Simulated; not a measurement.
# Ca_Cs in CsCaF3 (Pm-3m), charge +1

How does the lattice of CsCaF3 (Pm-3m) respond to Ca_Cs at charge +1, and which states lie at the filling edge? The model is a cell of 60 host atoms with 1 Cs taken out and 1 Ca put in.

Calculated with an electronic-structure code; plane-wave PAW DFT, PBEsol and r2SCAN; relaxation and single points of a defect supercell at fixed charge in a uniform background.

**1. The starting structure**

The cell holds 60 atoms: 11 Cs, 13 Ca and 36 F. Its edges and angles: a = 10.048 Å, b = 12.710 Å, c = 8.987 Å, α = 90.0°, β = 90.0°, γ = 108.4°. It derives from CsCaF3 (space group Pm-3m). Nearest the centre at fractional (0.667, 0.667, 0.500): Ca48 at 0.00 Å, F42 at 3.18 Å, F57 at 3.18 Å, F58 at 3.18 Å, F39 at 3.18 Å, F54 at 3.18 Å, F30 at 3.18 Å, F38 at 3.18 Å. The cell carries charge +1.

Known beforehand: the electronic dielectric constant, 2.41, and the static one, 9.75, from a response run on this crystal (DFPT, PBEsol) at that run's own cell.

The cell's shortest repeat is 9.0 Å.

**2. Relaxing the atoms, PBEsol**

Each atom starts 0.05 Å or so off its site in a random direction: a symmetric start keeps its symmetry, and would miss off-centre moves and Jahn–Teller distortions. Forces are taken at one point at (¼, ¼, ¼). The cell holds 1 electron fewer than the neutral one, with a uniform background that keeps it neutral on the whole.

The input, qp1.relax/input.yaml:

```yaml
crystal:
  lattice:
    - [8.98746522, 4.49373261, 0.0]
    - [-8.98746522, 8.98746522, 0.0]
    - [0.0, 0.0, 8.98746522]
  atoms:
    - { symbol: Cs, position: [0.0, 0.0, 0.0] }
    - { symbol: Cs, position: [0.33333333, 0.33333333, 0.0] }
    - { symbol: Cs, position: [0.66666667, 0.16666667, 0.0] }
    - { symbol: Ca, position: [0.0, 0.25, 0.25] }
    - { symbol: Ca, position: [0.33333333, 0.08333333, 0.25] }
    - { symbol: Ca, position: [0.66666667, 0.41666667, 0.25] }
    - { symbol: F, position: [0.16666667, 0.16666667, 0.25] }
    - { symbol: F, position: [0.5, 0.0, 0.25] }
    - { symbol: F, position: [0.83333333, 0.33333333, 0.25] }
    - { symbol: F, position: [0.16666667, 0.41666667, 0.25] }
    - { symbol: F, position: [0.5, 0.25, 0.25] }
    - { symbol: F, position: [0.83333333, 0.08333333, 0.25] }
    - { symbol: F, position: [0.0, 0.25, 0.0] }
    - { symbol: F, position: [0.33333333, 0.08333333, 0.0] }
    - { symbol: F, position: [0.66666667, 0.41666667, 0.0] }
    - { symbol: Cs, position: [0.0, 0.0, 0.5] }
    - { symbol: Cs, position: [0.33333333, 0.33333333, 0.5] }
    - { symbol: Cs, position: [0.66666667, 0.16666667, 0.5] }
    - { symbol: Ca, position: [0.0, 0.25, 0.75] }
    - { symbol: Ca, position: [0.33333333, 0.08333333, 0.75] }
    - { symbol: Ca, position: [0.66666667, 0.41666667, 0.75] }
    - { symbol: F, position: [0.16666667, 0.16666667, 0.75] }
    - { symbol: F, position: [0.5, 0.0, 0.75] }
    - { symbol: F, position: [0.83333333, 0.33333333, 0.75] }
    - { symbol: F, position: [0.16666667, 0.41666667, 0.75] }
    - { symbol: F, position: [0.5, 0.25, 0.75] }
    - { symbol: F, position: [0.83333333, 0.08333333, 0.75] }
    - { symbol: F, position: [0.0, 0.25, 0.5] }
    - { symbol: F, position: [0.33333333, 0.08333333, 0.5] }
    - { symbol: F, position: [0.66666667, 0.41666667, 0.5] }
    - { symbol: Cs, position: [0.0, 0.5, 0.0] }
    - { symbol: Cs, position: [0.33333333, 0.83333333, 0.0] }
    - { symbol: Cs, position: [0.66666667, 0.66666667, 0.0] }
    - { symbol: Ca, position: [0.0, 0.75, 0.25] }
    - { symbol: Ca, position: [0.33333333, 0.58333333, 0.25] }
    - { symbol: Ca, position: [0.66666667, 0.91666667, 0.25] }
    - { symbol: F, position: [0.16666667, 0.66666667, 0.25] }
    - { symbol: F, position: [0.5, 0.5, 0.25] }
    - { symbol: F, position: [0.83333333, 0.83333333, 0.25] }
    - { symbol: F, position: [0.16666667, 0.91666667, 0.25] }
    - { symbol: F, position: [0.5, 0.75, 0.25] }
    - { symbol: F, position: [0.83333333, 0.58333333, 0.25] }
    - { symbol: F, position: [0.0, 0.75, 0.0] }
    - { symbol: F, position: [0.33333333, 0.58333333, 0.0] }
    - { symbol: F, position: [0.66666667, 0.91666667, 0.0] }
    - { symbol: Cs, position: [0.0, 0.5, 0.5] }
    - { symbol: Cs, position: [0.33333333, 0.83333333, 0.5] }
    - { symbol: Ca, position: [0.66666667, 0.66666667, 0.5] }
    - { symbol: Ca, position: [0.0, 0.75, 0.75] }
    - { symbol: Ca, position: [0.33333333, 0.58333333, 0.75] }
    - { symbol: Ca, position: [0.66666667, 0.91666667, 0.75] }
    - { symbol: F, position: [0.16666667, 0.66666667, 0.75] }
    - { symbol: F, position: [0.5, 0.5, 0.75] }
    - { symbol: F, position: [0.83333333, 0.83333333, 0.75] }
    - { symbol: F, position: [0.16666667, 0.91666667, 0.75] }
    - { symbol: F, position: [0.5, 0.75, 0.75] }
    - { symbol: F, position: [0.83333333, 0.58333333, 0.75] }
    - { symbol: F, position: [0.0, 0.75, 0.5] }
    - { symbol: F, position: [0.33333333, 0.58333333, 0.5] }
    - { symbol: F, position: [0.66666667, 0.91666667, 0.5] }
  host:
    repeats: [1, 2, 2]
    atoms:
      - { symbol: Cs, position: [0.0, 0.0, 0.0] }
      - { symbol: Cs, position: [0.33333333, 0.66666667, 0.0] }
      # ... 13 more atoms of the perfect host
total_charge: 1
basis:
  ecutwfc: 420
  xc_grid: 2
hamiltonian:
  xc: pbesol
kpoints:
  mp_grid: { grid: [1, 1, 1], shift: [0.25, 0.25, 0.25] }
scf:
  occupations: { method: fixed }
  max_iter: 100
output:
  forces: true
  charged_corrections:
    epsilon: 2.41
    static_epsilon: 9.75
    defect_position: [0.666667, 0.666667, 0.5]
relax:
  f_tol: 0.02
  max_steps: 80
  random_displacement: { amplitude: 0.05, seed: 3599 }
checkpoint:
  write: "../qp1.relax.run"
  compress: false
  write_wavefunctions: true
  write_every: 100000
```

The run is started by

```
> dft run input.yaml --threads 4 --pin off --max-ram 7536MiB --backend cpu --events-out ev --progress --plain --runs-dir out
```

Numbers of over 12 decimals in the logs are rounded to 6 here.

The program printed:

```text
[... repeated set-up lines and file paths are left out, and long positions are rounded to six places ...]
Engine: dft, aarch64-unknown-linux-gnu
Pseudopotentials: kind: paw
Pseudopotential: Cs, paw, valence charge 9, recommended cutoff 420 eV (normal), Cs.paw
Pseudopotential: Ca, paw, valence charge 10, recommended cutoff 420 eV (normal), Ca.paw
Pseudopotential: F, paw, valence charge 7, recommended cutoff 420 eV (normal), F.paw
Functional definition: PBEsol
  exchange = pbesol_x
  correlation = pbesol_c
Crystal: 60 atoms, lattice volume = 1088.937 Å³
Basis set: ecut = 420 eV, 21293 PW (Γ), exchange–correlation on 144×180×128 points (8 copies of the dense FFT grid, shifted against one another)
Bands: 300, of which v1, the nominal top of the filled ones, is band 240 counted from 1 (239 counted from 0)
Symmetry: 1 space group operations
k-points: 1
Non-local potential: Cs, projectors of the file, l = 0: 3, l = 1: 2, l = 2: 2, l = 3: 2
Non-local potential: Ca, projectors of the file, l = 0: 3, l = 1: 2, l = 2: 2
Non-local potential: F, projectors of the file, l = 0: 2, l = 1: 2, l = 2: 1
PAW form: soft (Blöchl's): semilocal exchange-correlation on the pseudo side does not see the compensation charge
PAW frozen core: Cs, regenerated for the run's functional, and the local potential with it (the file was generated under x = pbe(κ = 0.804, μ = 0.219515), c = pbe(β = 0.066725))
PAW frozen core: Ca, regenerated for the run's functional, and the local potential with it (the file was generated under x = pbe(κ = 0.804, μ = 0.219515), c = pbe(β = 0.066725))
PAW frozen core: F, regenerated for the run's functional, and the local potential with it (the file was generated under x = pbe(κ = 0.804, μ = 0.219515), c = pbe(β = 0.066725))
PAW one-centre angular grid: Cs, 194 points (default); XC on 64 Gauss nodes
PAW one-centre angular grid: Ca, 110 points (default); XC on 64 Gauss nodes
PAW one-centre angular grid: F, 110 points (default); XC on 64 Gauss nodes
Initial density: superposition of atomic densities (neutral atoms scaled as one to the charged cell's electrons: chi_scale 0, normalization atom), corrected by the library's trained network
Initial wavefunctions: pseudopotential atomic-orbital guess
Functional: x = pbesol(κ = 0.804, μ = 0.123457), c = pbesol(β = 0.046)
SCF iter   1: F=—  HF=-113691.693847 eV  |F-HF|=—  |Δ(HF+E_count)|=         —  Δρ=6.61e-3  dr2=3.85e-1  ethr=1.77e-3  ⟨swp⟩=6.0  Hψ=893  notcnv=0  defer=54
preconditioner: auto → Resta (q_TF=auto, 2.380 Å⁻¹)  ε∞=3.0  [insulator: Δε(μ)=5.172 eV  Ē_g=16.823 eV  n_scr=252 (ndim 8)  ℏωp=24.0 eV  f_vac=0.026  ε∞_Penn≈3.0]
SCF iter   2: F=—  HF=-113691.602815 eV  |F-HF|=—  |Δ(HF+E_count)|=   9.10e-2  Δρ=1.75e-3  dr2=5.80e-2  ethr=8.03e-5  ⟨swp⟩=3.0  Hψ=728  notcnv=0  defer=58
SCF iter   3: F=—  HF=-113691.590862 eV  |F-HF|=—  |Δ(HF+E_count)|=   1.20e-2  Δρ=8.05e-4  dr2=2.23e-2  ethr=1.21e-5  ⟨swp⟩=4.0  Hψ=480  notcnv=0  defer=58
SCF iter   4: F=—  HF=-113691.584352 eV  |F-HF|=—  |Δ(HF+E_count)|=   6.51e-3  Δρ=2.79e-4  dr2=2.29e-3  ethr=4.64e-6  ⟨swp⟩=4.0  Hψ=479  notcnv=0  defer=58
SCF iter   5: F=—  HF=-113691.584113 eV  |F-HF|=—  |Δ(HF+E_count)|=   2.38e-4  Δρ=1.27e-4  dr2=1.40e-4  ethr=4.78e-7  ⟨swp⟩=3.0  Hψ=544  notcnv=0  defer=58
SCF iter   6: F=-113691.584099 eV  HF=-113691.584095 eV  |F-HF|=3.23e-6  |Δ(HF+E_count)|=   1.78e-5  Δρ=3.17e-5  dr2=9.38e-6  ethr=2.08e-9  ⟨swp⟩=2.0  Hψ=1017  notcnv=0
SCF 1 converged in 6 iterations: F = -113691.584099 eV  dr2 = 9.38e-6
  greatest PAW one-centre occupation: 0.996 electrons in one spin orbital (limit 2), on the Ca atom at site 3 (counted from 0), in its partial waves of l = 0
relax step   1: F+E_penalty+E_count = -113691.58409866 eV  Δ(F+E_penalty+E_count) = +0.000e0 eV  max|allowed force component| = 9.138e-1 eV/Å  Δτ_max = 0.0000 Å  (6 SCF iters, dr2 threshold 1.00e-5 eV, accepted)
[... the SCF cycles and remarks between the steps are left out from here to the last step ...]
relax step   2: F+E_penalty+E_count = -113693.04554286 eV  Δ(F+E_penalty+E_count) = -1.461e0 eV  max|allowed force component| = 3.864e-1 eV/Å  Δτ_max = 0.1975 Å  (6 SCF iters, dr2 threshold 5.22e-5 eV, accepted)
relax step   3: F+E_penalty+E_count = -113693.44739678 eV  Δ(F+E_penalty+E_count) = -4.019e-1 eV  max|allowed force component| = 3.477e-1 eV/Å  Δτ_max = 0.1977 Å  (8 SCF iters, dr2 threshold 9.33e-6 eV, accepted)
relax step   4: F+E_penalty+E_count = -113693.60752133 eV  Δ(F+E_penalty+E_count) = -1.601e-1 eV  max|allowed force component| = 2.850e-1 eV/Å  Δτ_max = 0.1071 Å  (6 SCF iters, dr2 threshold 2.16e-5 eV, accepted)
relax step   5: F+E_penalty+E_count = -113693.75393671 eV  Δ(F+E_penalty+E_count) = -1.464e-1 eV  max|allowed force component| = 3.287e-1 eV/Å  Δτ_max = 0.2000 Å  (6 SCF iters, dr2 threshold 5.46e-5 eV, accepted)
relax step   6: F+E_penalty+E_count = -113693.95382062 eV  Δ(F+E_penalty+E_count) = -1.999e-1 eV  max|allowed force component| = 3.796e-1 eV/Å  Δτ_max = 0.1956 Å  (6 SCF iters, dr2 threshold 7.26e-5 eV, accepted)
relax step   7: F+E_penalty+E_count = -113694.09629566 eV  Δ(F+E_penalty+E_count) = -1.425e-1 eV  max|allowed force component| = 9.986e-2 eV/Å  Δτ_max = 0.2000 Å  (6 SCF iters, dr2 threshold 1.00e-4 eV, accepted)
relax step   8: F+E_penalty+E_count = -113694.15632861 eV  Δ(F+E_penalty+E_count) = -6.003e-2 eV  max|allowed force component| = 7.430e-2 eV/Å  Δτ_max = 0.2000 Å  (8 SCF iters, dr2 threshold 6.90e-7 eV, accepted)
relax step   9: F+E_penalty+E_count = -113694.13690652 eV  Δ(F+E_penalty+E_count) = +1.942e-2 eV  max|allowed force component| = 4.433e-1 eV/Å  Δτ_max = 0.1950 Å  (8 SCF iters, rejected (line search))
SCF iter   1: F=—  HF=-113694.187530 eV  |F-HF|=—  |Δ(HF+E_count)|=         —  Δρ=3.40e-3  dr2=6.05e-2  ethr=1.24e-4  ⟨swp⟩=7.0  Hψ=811  notcnv=0  defer=58
SCF iter   2: F=—  HF=-113694.170632 eV  |F-HF|=—  |Δ(HF+E_count)|=   1.69e-2  Δρ=1.56e-3  dr2=1.17e-2  ethr=1.26e-5  ⟨swp⟩=3.0  Hψ=548  notcnv=0  defer=58
SCF iter   3: F=—  HF=-113694.168227 eV  |F-HF|=—  |Δ(HF+E_count)|=   2.40e-3  Δρ=4.82e-4  dr2=1.31e-3  ethr=2.45e-6  ⟨swp⟩=2.0  Hψ=476  notcnv=0  defer=58
SCF iter   4: F=—  HF=-113694.168021 eV  |F-HF|=—  |Δ(HF+E_count)|=   2.06e-4  Δρ=1.42e-4  dr2=1.35e-4  ethr=2.73e-7  ⟨swp⟩=2.0  Hψ=471  notcnv=0  defer=58
SCF iter   5: F=—  HF=-113694.168035 eV  |F-HF|=—  |Δ(HF+E_count)|=   1.38e-5  Δρ=2.73e-5  dr2=1.06e-5  ethr=2.82e-8  ⟨swp⟩=2.0  Hψ=459  notcnv=0  defer=53
SCF iter   6: F=—  HF=-113694.169187 eV  |F-HF|=—  |Δ(HF+E_count)|=   1.15e-3  Δρ=1.20e-5  dr2=1.16e-6  ethr=2.22e-9  ⟨swp⟩=2.0  Hψ=487  notcnv=0  defer=53
SCF iter   7: F=—  HF=-113694.169188 eV  |F-HF|=—  |Δ(HF+E_count)|=   1.01e-6  Δρ=9.85e-6  dr2=6.30e-7  ethr=2.42e-10  ⟨swp⟩=2.0  Hψ=474  notcnv=0  defer=53
SCF iter   8: F=-113694.169188 eV  HF=-113694.169188 eV  |F-HF|=1.39e-8  |Δ(HF+E_count)|=   9.80e-8  Δρ=1.50e-6  dr2=1.74e-8  ethr=2.08e-11  ⟨swp⟩=3.0  Hψ=1018  notcnv=0
SCF 10 converged in 8 iterations: F = -113694.169188 eV  dr2 = 1.74e-8
relax step  10: F+E_penalty+E_count = -113694.16918825 eV  Δ(F+E_penalty+E_count) = -1.286e-2 eV  max|allowed force component| = 7.222e-3 eV/Å  Δτ_max = 0.0835 Å  (8 SCF iters, accepted)
NSCF: frozen V_eff on 1 k-points
the band table was solved once a step of the walk had ended and its energy, with any forces and stress, was formed, with the checks that follow a solve (1318 applications of the Hamiltonian). They found nothing against the state; [...]
SCF converged after 8 iterations
Free energy (F): -113694.169188 eV
Harris-Foulkes:  -113694.169188 eV  (|F-HF|=1.39e-8)
Internal energy: -113694.169188 eV  (E = F + TS)
E sigma→0 (E₀):  -113694.169188 eV
Fermi energy:    2.669199 eV
--- Per-component energies (eV) ---
  E_band       = -3141.935573
  E_kinetic    = 12627.614341
  E_local      = -35387.943656  (includes V_loc(G=0)·N_el)
  E_nonlocal   = 3834.198558
  E_hartree    = 13259.868575
  E_xc         = -6523.688056
  E_vxc        = -7288.700855  (∫ρ·V_xc dr)
  E_paw        = -72665.200516  (= ΣΔE_a)
  E_vpaw       = -3446.919105  (= ΣTr[D̂ρ^β])
  E_aug_tail   = 0.073108  (compensation charges beyond the density's cutoff)
  E_ewald      = -28843.749565
  E_core_change = 4.658022  (= ΣΔE_core)
  E_smearing   = -0.000000  (= −TS)
  E_closure    = 0.000000  (closes the sum)
  E_deformation_potential = 14.442779  (in the stress; not in F)
  Σ components = -113694.169188   (vs F -113694.169188, Δ=0.00e0)
--- Forces (eV/Å), atoms counted from 1 ---
  atom   1  Cs    -0.00028863    -0.00111845    -0.00044835
  atom   2  Cs    -0.00153739     0.00260367    -0.00124700
  [... 27 atoms left out ...]
  atom  30  F      0.00075068    -0.00341100    -0.00072694
  [... 7 atoms left out ...]
  atom  38  F      0.00047505    -0.00004325    -0.00057974
  atom  39  F     -0.00261813    -0.00092769    -0.00096370
  [... 2 atoms left out ...]
  atom  42  F      0.00346522     0.00041143    -0.00103200
  [... 5 atoms left out ...]
  atom  48  Ca     0.00338628     0.00057900    -0.00383560
  [... 4 atoms left out ...]
  atom  53  F      0.00091073    -0.00321602     0.00049814
  atom  54  F     -0.00131090     0.00380410    -0.00106387
  [... 2 atoms left out ...]
  atom  57  F     -0.00361108     0.00208149     0.00290478
  atom  58  F      0.00168012     0.00189432     0.00042101
  [... 1 atom left out ...]
  atom  60  F      0.00009973    -0.00042470     0.00174779
  max |Σ_I F_I| component: 2.27e-5 eV/Å
--- Charged-cell corrections in eV (Makov–Payne, q = +1.000 e, ε = 9.750) ---
  F (periodic)     = -113694.169188  (uncorrected; the corrections below are reported, never added to it)
  E_corr1          = +0.199289  (monopole, q²α_M/2εL)
  F Makov-Payne    = -113693.969899  (F + E_corr1; no measured alignment; for a localised charge, not one spread in a band: unchecked)
  no potential alignment in this run, which stands beside a crystal: run the host's input off dft write-host-input, and read the two finished runs by dft place-levels (neither reads a slab, a wire or a sheet, whose cell leaves a vacuum)
--- Band table (eV) ---
  k-point 0: bands = ["-34.1418", "-33.0687", "-33.0654", "-32.9020", [... 292 left out ...] "12.3342", "12.3547", "12.3679", "12.4273"]
--- Relaxed structure (10 steps of the walk, 9 accepted, 0 SCFs on fresh bases) ---
  F+E_penalty+E_count = -113694.16918825 eV   max|allowed force component| = 7.222e-3 eV/Å
  atoms:
    - { symbol: Cs, position: [0.002279, 0.005228, -0.006473] }
    - { symbol: Cs, position: [0.327593, 0.329770, -0.006410] }
    [... 27 atoms left out ...]
    - { symbol: F, position: [0.676824, 0.443819, 0.494783] }
    [... 7 atoms left out ...]
    - { symbol: F, position: [0.545940, 0.539610, 0.293154] }
    - { symbol: F, position: [0.796564, 0.789890, 0.294552] }
    [... 2 atoms left out ...]
    - { symbol: F, position: [0.837879, 0.581094, 0.271695] }
    [... 5 atoms left out ...]
    - { symbol: Ca, position: [0.728240, 0.636255, 0.461854] }
    [... 4 atoms left out ...]
    - { symbol: F, position: [0.493748, 0.496662, 0.747940] }
    - { symbol: F, position: [0.836900, 0.838699, 0.746561] }
    [... 2 atoms left out ...]
    - { symbol: F, position: [0.800949, 0.599671, 0.701583] }
    - { symbol: F, position: [-0.031602, 0.733608, 0.495135] }
    [... 1 atom left out ...]
    - { symbol: F, position: [0.663074, 0.922483, 0.503297] }
```

Wall time 2.2 min (4 threads of Arm Neoverse V2, shared host); peak memory 2 GiB; 8.4 min of CPU time.

The steps of the relaxation:

| step | energy less that of the first step (eV) | largest force component (eV/Å) |
| --- | --- | --- |
| 1 | 0.0000 | 0.9138 |
| 2 | -1.4614 | 0.3864 |
| 3 | -1.8633 | 0.3477 |
| 4 | -2.0234 | 0.2850 |
| 5 | -2.1698 | 0.3287 |
| 6 | -2.3697 | 0.3796 |
| 7 | -2.5122 | 0.0999 |
| 8 | -2.5722 | 0.0743 |
| 9 | -2.5528 | 0.4433 |
| 10 | -2.5851 | 0.0072 |

Relaxation step 9 was tried and not accepted.

The atoms that moved most (Å, from the sites as typed, ahead of the random displacement, the mean shift of all atoms taken out):

| atom | dx | dy | dz | length |
| --- | --- | --- | --- | --- |
| Ca48 | 0.827 | 0.002 | -0.347 | 0.897 |
| F39 | 0.061 | -0.558 | 0.396 | 0.687 |
| F38 | 0.057 | 0.561 | 0.384 | 0.682 |
| F57 | -0.437 | -0.001 | -0.439 | 0.620 |
| F30 | -0.152 | 0.288 | -0.051 | 0.330 |
| F58 | -0.136 | -0.291 | -0.048 | 0.325 |
| F42 | 0.062 | -0.002 | 0.191 | 0.200 |
| F41 | -0.182 | 0.003 | -0.054 | 0.190 |

The largest force component ends at 0.0072 eV/Å, within the tolerance of 0.02 eV/Å. The energy fell by 2.59 eV, counted from the randomly displaced start.

Neighbours of Ca48 at the end:

| atom | distance (Å) |
| --- | --- |
| F42 | 2.262 |
| F30 | 2.353 |
| F58 | 2.357 |
| F57 | 2.368 |
| F39 | 2.387 |
| F38 | 2.396 |
| Ca34 | 3.326 |
| Ca6 | 3.329 |

[end of part 1 of 2]

[Logs are printed without paths, hosts, clocks, repeated set-up lines and the standing remarks that a program may print on its own settings, such as how far it seeks lower states.]

[Hosts, paths, dates, database ids (printed as entryN), source tags and the programs' standing remarks are cut or masked in the printed files.]

[A defect's name tells the site on which it was built; relaxed atoms can leave that site.]

[For some hosts the program warned that the k-mesh of the response run may be too coarse for force constants and the static dielectric constant; such warnings are not shown here.]
